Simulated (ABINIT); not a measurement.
## TlBr (Pm-3m): Bethe-Salpeter spectra with ABINIT

Aim: follow the lowest exciton of TlBr (Pm-3m) as the mesh is refined.

Calculated with ABINIT 10.8.3; PBE and many-body steps on it, plane waves.

This is a report of a sequence of runs, with most program output left out.

**1. The starting structure**

Symmetry: Pm-3m, No. 221, cubic system. The conventional cell has a = 3.980 Å, b = 3.980 Å, c = 3.980 Å, α = 90.00°, β = 90.00°, γ = 90.00°. Nearest to Tl lie 8 Br at 3.45 Å. Nearest to Br lie 8 Tl at 3.45 Å. Farther neighbours and most contacts between anions are not listed.

The cell and positions come from the Crystallography Open Database and are kept as given unless a step says otherwise. Spin-orbit coupling is left out unless a step names it.

**2. Empty states on the mesh, 4×4×4 mesh, 197 bands**

This step: ABINIT 10.8.3; DFT, PBE, plane waves, norm-conserving pseudopotentials.

The sums over transitions need many empty states on a uniform mesh; this step solves for them.

File run.abi:

```
acell 3*1.0 Angstrom
rprim 
  3.980000000000 0.000000000000 0.000000000000
  0.000000000000 3.980000000000 0.000000000000
  0.000000000000 0.000000000000 3.980000000000
ntypat 2
znucl 81 35
natom 2
typat 1 2
xred 
  0.000000000000 0.000000000000 0.000000000000
  0.500000000000 0.500000000000 0.500000000000
pp_dirpath "pseudos"
pseudos "Tl.upf, Br.upf"
ecut 34
ngkpt 4 4 4
nshiftk 1
shiftk 0 0 0
kptopt 1
chksymbreak 0
irdden 1
istwfk *1
nband 197
prtvol 0
optdriver 6
gwr_task "HDIAGO"
paral_kgb 0
occopt 1
indata_prefix "in"
outdata_prefix "out"
tmpdata_prefix "tmp"
```

On the command line:

```bash
$ OMP_NUM_THREADS=1 mpirun -n 8 abinit run.abi > log
```

Run time: 99 s. Hardware: 8 MPI ranks of Arm Neoverse V2, shared host; peak memory 7.4 GiB; 13 min of CPU time.

Numbers from this step:

* gap: 1.862 eV
* k of the valence top: 0.5, 0, 0
* k of the conduction bottom: 0.5, 0, 0
* least direct gap: 1.862 eV
* k points computed: 10
* lowest point of the top converged band, above the valence top: 104.2813 eV

On this mesh the gap is 1.862 eV.

The density comes from a self-consistent run that is not shown.

**3. Screening, 4×4×4 mesh, 189 bands, screening to 179.6 eV**

The RPA dielectric matrix is built and inverted for each q.

This step: RPA screening on PBE, plane waves, norm-conserving pseudopotentials.

Changes to run.abi since step 2:

```diff
@@ -20,10 +20,11 @@
 chksymbreak 0
-irdden 1
 istwfk *1
-nband 197
-prtvol 0
-optdriver 6
-gwr_task "HDIAGO"
-paral_kgb 0
 occopt 1
+irdwfk 1
+optdriver 3
+nband 189
+ecuteps 6.6
+inclvkb 2
+awtr 1
+symchi 1
 indata_prefix "in"
```

Run time: 86 s. Hardware: 8 MPI ranks; peak memory 2.4 GiB; 11 min of CPU time.

Numbers from this step:

| Property | Result |
| --- | --- |
| ε∞ with local fields, on this mesh, along the program's q direction | 6.523 |
| the same without local fields | 7.548 |
| plasma frequency | 28.83 eV |
| plane waves in the screening matrix | 341 |

Local fields lower ε∞ by 14 %. On a Γ-centred mesh this coarse the value itself is usually too large, while a short band sum pulls it down.

**4. Self-energy, 4×4×4 mesh, 189 bands, screening to 179.6 eV**

The self-energy is evaluated for the states that the input lists, and the levels follow from it, in one-shot runs by the linearised quasiparticle equation.

This step: G0W0 on PBE, plane waves, norm-conserving pseudopotentials.

Changes to run.abi since step 3:

```diff
@@ -23,8 +23,17 @@
 irdwfk 1
-optdriver 3
+optdriver 4
 nband 189
+gwcalctyp 0
+ecutsigx 34
+symsigma 1
+nkptgw 2
+kptgw 
+  0.5000000000 0.0000000000 0.0000000000
+  0.0000000000 0.0000000000 0.0000000000
+bdgw 
+  17 22
+  17 21
 ecuteps 6.6
-inclvkb 2
-awtr 1
-symchi 1
+irdscr 1
+ppmodel 1
 indata_prefix "in"
```

The job ended after 21 s (8 MPI ranks; peak memory 2.2 GiB).

This step gave:

| Quantity | Value |
| --- | --- |
| G0W0 gap on the points computed | 3.472 eV |
| starting gap on the mesh | 1.862 eV |
| k of the valence top | 0.5, 0, 0 |
| k of the conduction bottom | 0.5, 0, 0 |
| least direct G0W0 gap on the computed points | 3.472 eV |

The gap on the mesh goes from 1.86 eV to 3.47 eV, a correction of +1.61 eV.

The gap opens by 1.610 eV; the next steps shift the empty bands rigidly by 1.610 eV.

**5. Excitons**

Optical absorption needs the electron-hole interaction, solved here in a basis of vertical transitions on the mesh.

This step: Bethe-Salpeter equation on PBE with a scissors shift, plane waves, norm-conserving pseudopotentials.

Changes to run.abi since step 4:

```diff
@@ -23,17 +23,17 @@
 irdwfk 1
-optdriver 4
-nband 189
-gwcalctyp 0
-ecutsigx 34
-symsigma 1
-nkptgw 2
-kptgw 
-  0.5000000000 0.0000000000 0.0000000000
-  0.0000000000 0.0000000000 0.0000000000
-bdgw 
-  17 22
-  17 21
-ecuteps 6.6
+optdriver 99
+bs_calctype 1
+mbpt_sciss 1.610 eV
+bs_loband 16
+nband 22
+bs_exchange_term 1
+bs_coulomb_term 11
+bs_coupling 0
+bs_algorithm 1
+bs_freq_mesh 0 9 0.05 eV
+zcut 0.15 eV
+ecuteps 4
+ecutwfn 17
+inclvkb 2
 irdscr 1
-ppmodel 1
 indata_prefix "in"
```

It took 12 s on 8 MPI ranks; peak memory 0.73 GiB.

This step gave:

* direct gap of the transition levels: 3.472 eV
* transitions in the window: 768
* first strong exciton (over a fiftieth of the strongest listed): 3.102 eV
* lowest state: 3.102 eV
* binding of the lowest state below the direct gap: 0.3703 eV
* Coulomb term of one mesh cell: 0.3938 eV

The binding is 0.94 times the screened Coulomb term of one mesh cell (0.39 eV), so it is not shown settled.

The lowest state lies at 3.102 eV, 0.370 eV under the direct gap.

Lines within 3 meV are set at the lowest of them, and the highest group, which the list may cut short, is left out. Exciton lines, with heights relative to the strongest:

```
position (eV)  lines merged  oscillator strength, relative
        3.102             3                             34
        3.877             3                             45
        3.904             3                            0.0
        5.157             3                            100
        5.225             1                            0.0
```

The ε₂ has structure finer than the step of the table below, so its rows give means over 0.25 eV, whole bins alone (the curve runs from 0 to 9 eV). Peaks (eV: height): BSE 3.100: 6.61, 3.900: 8.62, 5.150: 20.5, 6.100: 16.3; no electron-hole interaction 3.450: 5.28, 4.250: 6.53, 5.650: 14.7, 6.500: 18.7, 7.850: 6.12; Kohn-Sham, no shift 1.850: 5.33, 2.650: 6.62, 4.050: 14.6, 4.900: 18.8, 6.250: 6.18.

Mean over the three Cartesian directions of q; broadening 0.15 eV; transition window only. Limits: finite bands, cutoff and mesh; no spin-orbit coupling; coarse k mesh; exciton not shown settled in the k mesh. The ε₂ by photon energy; means over each step:

```
photon energy (eV)     BSE  no electron-hole interaction  Kohn-Sham, no shift
              0.25  0.0148                       0.00990               0.0386
              0.50  0.0304                        0.0201               0.0829
              0.75  0.0474                        0.0310                0.142
              1.00  0.0671                        0.0433                0.234
              1.25  0.0909                        0.0574                0.422
              1.50   0.122                        0.0744                0.998
              1.75   0.164                        0.0958                 3.55
              2.00   0.228                         0.125                 3.38
              2.25   0.337                         0.166                 1.69
              2.50   0.572                         0.233                 3.66
              2.75    1.32                         0.359                 4.93
              3.00    4.55                         0.683                 1.77
              3.25    4.04                          2.07                 1.30
              3.50    2.32                          4.45                 1.84
              3.75    5.65                          1.99                 4.69
              4.00    5.74                          2.27                 12.8
              4.25    2.12                          5.52                 9.31
              4.50    1.86                          2.75                 8.85
              4.75    3.28                          1.36                 13.2
              5.00    11.0                          1.49                 16.3
              5.25    16.7                          2.88                 7.71
              5.50    8.28                          9.42                 5.19
              5.75    8.43                          12.1                 4.95
              6.00    14.0                          7.95                 4.09
              6.25    11.5                          10.5                 5.52
              6.50    4.98                          17.0                 4.25
              6.75    4.03                          11.4                 4.75
              7.00    4.50                          5.62                 3.61
              7.25    3.38                          4.93                 3.83
              7.50    4.43                          4.52                 4.62
              7.75    3.35                          4.82                 2.18
              8.00    3.46                          4.89                 1.63
              8.25    2.85                          4.47                 1.91
              8.50    2.88                          4.31                 1.69
              8.75    2.91                          3.43                0.970
```

**6. Triplet (no exchange term)**

Changes to run.abi since step 5:

```diff
@@ -28,3 +28,3 @@
 nband 22
-bs_exchange_term 1
+bs_exchange_term 0
 bs_coulomb_term 11
@@ -32,3 +32,3 @@
 bs_algorithm 1
-bs_freq_mesh 0 9 0.05 eV
+bs_freq_mesh 0 7 0.05 eV
 zcut 0.15 eV
```

It took 12 s on 8 MPI ranks; peak memory 0.73 GiB; 95 s of CPU time.

The lowest triplet lies at 3.080 eV; without spin-orbit coupling triplets are dark, so no spectrum is read.

**7. Beyond Tamm-Dancoff**

Changes to run.abi since step 6:

```diff
@@ -28,5 +28,5 @@
 nband 22
-bs_exchange_term 0
+bs_exchange_term 1
 bs_coulomb_term 11
-bs_coupling 0
+bs_coupling 1
 bs_algorithm 1
```

Elapsed: 35 s, on 8 MPI ranks; peak memory 0.74 GiB; 4.7 min of CPU time.

This step gave:

- direct gap of the transition levels: 3.472 eV
- transitions in the window: 768
- lowest state: 3.1 eV
- binding of the lowest state below the direct gap: 0.3720 eV
- Coulomb term of one mesh cell: 0.3938 eV

The binding is 0.94 times the screened Coulomb term of one mesh cell (0.39 eV), so it is not shown settled.

The lowest state lies at 3.100 eV, 0.372 eV under the direct gap.

The ε₂ has structure finer than the step of the table below, so its rows give means over 0.25 eV, whole bins alone (the curve runs from 0 to 6.95 eV). Peaks (eV: height): BSE 3.100: 6.49, 3.900: 8.58, 5.150: 20.1, 6.050: 15.8; no electron-hole interaction 3.450: 5.28, 4.250: 6.53, 5.650: 14.7, 6.500: 18.7; Kohn-Sham, no shift 1.850: 5.33, 2.650: 6.62, 4.050: 14.6, 4.900: 18.8, 6.250: 6.18.

Mean over the three Cartesian directions of q; broadening 0.15 eV; transition window only. Limits: finite bands, cutoff and mesh; no spin-orbit coupling; coarse k mesh; exciton not shown settled in the k mesh. Table of ε₂ by photon energy; means over each step:

```
photon energy (eV)     BSE  no electron-hole interaction  Kohn-Sham, no shift
              0.25  0.0146                       0.00990               0.0386
              0.50  0.0298                        0.0201               0.0829
              0.75  0.0466                        0.0310                0.142
              1.00  0.0659                        0.0433                0.234
              1.25  0.0893                        0.0574                0.422
              1.50   0.119                        0.0744                0.998
              1.75   0.161                        0.0958                 3.55
              2.00   0.224                         0.125                 3.38
              2.25   0.332                         0.166                 1.69
              2.50   0.564                         0.233                 3.66
              2.75    1.30                         0.359                 4.93
              3.00    4.49                         0.683                 1.77
              3.25    3.96                          2.07                 1.30
              3.50    2.30                          4.45                 1.84
              3.75    5.62                          1.99                 4.69
              4.00    5.70                          2.27                 12.8
              4.25    2.09                          5.52                 9.31
              4.50    1.83                          2.75                 8.85
              4.75    3.22                          1.36                 13.2
              5.00    10.8                          1.49                 16.3
              5.25    16.4                          2.88                 7.71
              5.50    8.14                          9.42                 5.19
              5.75    8.28                          12.1                 4.95
              6.00    13.6                          7.95                 4.09
              6.25    11.1                          10.5                 5.52
              6.50    4.81                          17.0                 4.25
              6.75    3.87                          11.4                 4.75
```

**8. Dielectric constant by perturbation theory**

The response to a uniform field gives ε∞, a yardstick for the screening that GW builds on its mesh.

This step: DFT, PBE, linear response to an electric field, plane waves, norm-conserving pseudopotentials.

File run.abi:

```
acell 3*1.0 Angstrom
rprim 
  3.980000000000 0.000000000000 0.000000000000
  0.000000000000 3.980000000000 0.000000000000
  0.000000000000 0.000000000000 3.980000000000
ntypat 2
znucl 81 35
natom 2
typat 1 2
xred 
  0.000000000000 0.000000000000 0.000000000000
  0.500000000000 0.500000000000 0.500000000000
pp_dirpath "pseudos"
pseudos "Tl.upf, Br.upf"
ecut 34
ngkpt 6 6 6
nshiftk 1
shiftk 0.5 0.5 0.5
chksymbreak 0
ndtset 3
nband 19
occopt 1
istwfk *1
nstep 60
tolwfr1 1e-18
iscf2 -3
rfelfd2 2
kptopt2 2
getwfk2 1
tolwfr2 1e-18
rfelfd3 3
kptopt3 2
getwfk3 1
getddk3 2
tolvrs3 1e-08
rfdir 1 1 1
nqpt2 1
nqpt3 1
qpt 0 0 0
prtwf3 0
prtden 0
optforces1 0
optstress1 0
kptopt1 1
indata_prefix "in"
outdata_prefix "out"
tmpdata_prefix "tmp"
```

Elapsed: 2.1 min, on 8 MPI ranks; peak memory 1 GiB.

The field response gives a mean ε∞ of 6.00, which the model screening below takes as its input.

**9. Model screening**

This step: Bethe-Salpeter equation on PBE with a scissors shift, plane waves, norm-conserving pseudopotentials.

File run.abi:

```
acell 3*1.0 Angstrom
rprim 
  3.980000000000 0.000000000000 0.000000000000
  0.000000000000 3.980000000000 0.000000000000
  0.000000000000 0.000000000000 3.980000000000
ntypat 2
znucl 81 35
natom 2
typat 1 2
xred 
  0.000000000000 0.000000000000 0.000000000000
  0.500000000000 0.500000000000 0.500000000000
pp_dirpath "pseudos"
pseudos "Tl.upf, Br.upf"
ecut 34
ngkpt 4 4 4
nshiftk 1
shiftk 0 0 0
kptopt 1
chksymbreak 0
istwfk *1
occopt 1
irdwfk 1
optdriver 99
bs_calctype 1
mbpt_sciss 1.610 eV
bs_loband 16
nband 22
bs_exchange_term 1
bs_coulomb_term 21
bs_coupling 0
bs_algorithm 2
bs_freq_mesh 0 9 0.05 eV
zcut 0.15 eV
ecuteps 4
ecutwfn 17
inclvkb 2
mdf_epsinf 6
irdden 1
bs_haydock_niter 300
bs_haydock_tol -0.02 0
indata_prefix "in"
outdata_prefix "out"
tmpdata_prefix "tmp"
```

The job ended after 9.5 s (8 MPI ranks; peak memory 0.69 GiB; 75 s of CPU time).

Numbers from this step:

```yaml
direct_gap_of_the_transition_levels: 3.472 eV
transitions_in_the_window: 768
coulomb_term_of_one_mesh_cell: 0.4284 eV
```

The ε₂ has structure finer than the step of the table below, so its rows give means over 0.2 eV, whole bins alone (the curve runs from 0 to 9 eV). Peaks (eV: height): BSE 3.05: 5.89, 3.85: 8.14, 5.20: 18.4, 6.10: 17.0; no electron-hole interaction 3.45: 5.28, 4.25: 6.53, 5.65: 14.7, 6.50: 18.7, 7.85: 6.12; Kohn-Sham, no shift 1.85: 5.33, 2.65: 6.62, 4.05: 14.6, 4.90: 18.8, 6.25: 6.18.

Mean over the three Cartesian directions of q; broadening 0.15 eV; transition window only. Limits: finite bands, cutoff and mesh; no spin-orbit coupling; coarse k mesh; exciton not shown settled in the k mesh. Table of ε₂ by photon energy; means over each step:

```
photon energy (eV)     BSE  no electron-hole interaction  Kohn-Sham, no shift
               0.2  0.0113                       0.00790               0.0306
               0.4  0.0229                        0.0159               0.0639
               0.6  0.0353                        0.0243                0.104
               0.8  0.0488                        0.0333                0.156
               1.0  0.0640                        0.0432                0.233
               1.2  0.0818                        0.0543                0.366
               1.4   0.103                        0.0671                0.656
               1.6   0.131                        0.0822                 1.56
               1.8   0.167                         0.101                 4.32
               2.0   0.218                         0.124                 3.34
               2.2   0.298                         0.156                 1.68
               2.4   0.440                         0.201                 2.24
               2.6   0.749                         0.271                 5.39
               2.8    1.70                         0.396                 4.10
               3.0    4.72                         0.669                 1.71
               3.2    3.91                          1.51                 1.28
               3.4    2.02                          4.22                 1.48
               3.6    2.82                          3.52                 2.41
               3.8    6.74                          1.72                 5.84
               4.0    4.77                          2.18                 13.3
               4.2    2.02                          5.26                 10.5
               4.4    1.56                          4.32                 7.76
               4.6    1.90                          1.78                 9.85
               4.8    3.35                          1.30                 15.0
               5.0    9.06                          1.48                 16.6
               5.2    17.0                          2.35                 9.04
               5.4    10.6                          5.55                 5.48
               5.6    7.51                          13.1                 4.89
               5.8    9.32                          10.8                 4.98
               6.0    14.8                          7.71                 3.97
               6.2    13.6                          9.78                 5.43
               6.4    6.75                          14.6                 4.74
               6.6    4.25                          16.8                 4.30
               6.8    4.25                          9.41                 4.82
               7.0    4.75                          5.52                 3.52
               7.2    3.51                          4.92                 3.57
               7.4    4.51                          5.01                 4.78
               7.6    4.20                          3.99                 3.74
               7.8    3.62                          5.34                 1.82
               8.0    3.86                          4.85                 1.62
               8.2    3.23                          4.27                 1.84
               8.4    3.08                          4.84                 1.92
               8.6    3.60                          3.58                 1.44
               8.8    2.97                          3.54                0.808
```

**10. Empty states on the mesh, 6×6×6 mesh, 33 bands**

This step: DFT, PBE, plane waves, norm-conserving pseudopotentials.

File run.abi:

```
acell 3*1.0 Angstrom
rprim 
  3.980000000000 0.000000000000 0.000000000000
  0.000000000000 3.980000000000 0.000000000000
  0.000000000000 0.000000000000 3.980000000000
ntypat 2
znucl 81 35
natom 2
typat 1 2
xred 
  0.000000000000 0.000000000000 0.000000000000
  0.500000000000 0.500000000000 0.500000000000
pp_dirpath "pseudos"
pseudos "Tl.upf, Br.upf"
ecut 34
ngkpt 6 6 6
nshiftk 1
shiftk 0.11 0.21 0.31
kptopt 3
chksymbreak 0
iscf -2
irdden 1
istwfk *1
nband 33
nbdbuf 4
tolwfr 1e-09
nstep 60
prtvol 0
indata_prefix "in"
outdata_prefix "out"
tmpdata_prefix "tmp"
```

Elapsed: 57 s, on 8 MPI ranks; peak memory 0.92 GiB; 7.6 min of CPU time.

This step gave:

- gap: 2.116 eV
- k of the valence top: -0.4817, 0.035, 0.0517
- k of the conduction bottom: -0.4817, 0.035, 0.0517
- least direct gap: 2.116 eV
- k points computed: 216
- lowest point of the top converged band, above the valence top: 13.99 eV

On this mesh the gap is 2.116 eV.

(Part 1 of 2 ends here.)

[Paths, hosts, dates, memory and timing lines, banners, echoed tables and standing remarks are left out of the program output.]

[Logs are printed without paths, hosts, clocks, repeated set-up lines and the standing remarks that a program may print on its own settings, such as how far it seeks lower states.]

[Runs of the session that timed out or met a known fault of the program may be left out.]

[Hosts, paths, dates, database ids (printed as entryN), source tags and the programs' standing remarks are cut or masked in the printed files.]

[G0W0 gaps are taken among the corrected bands and points alone; a level outside them can change the order at an edge.]

[Where the unnamed code stands beside ABINIT at settings called matched, ABINIT's density can come from a denser mesh and the files from another edition; pairs whose starting gaps differed by over 0.03 eV were left out, so agreement reads better than it is.]
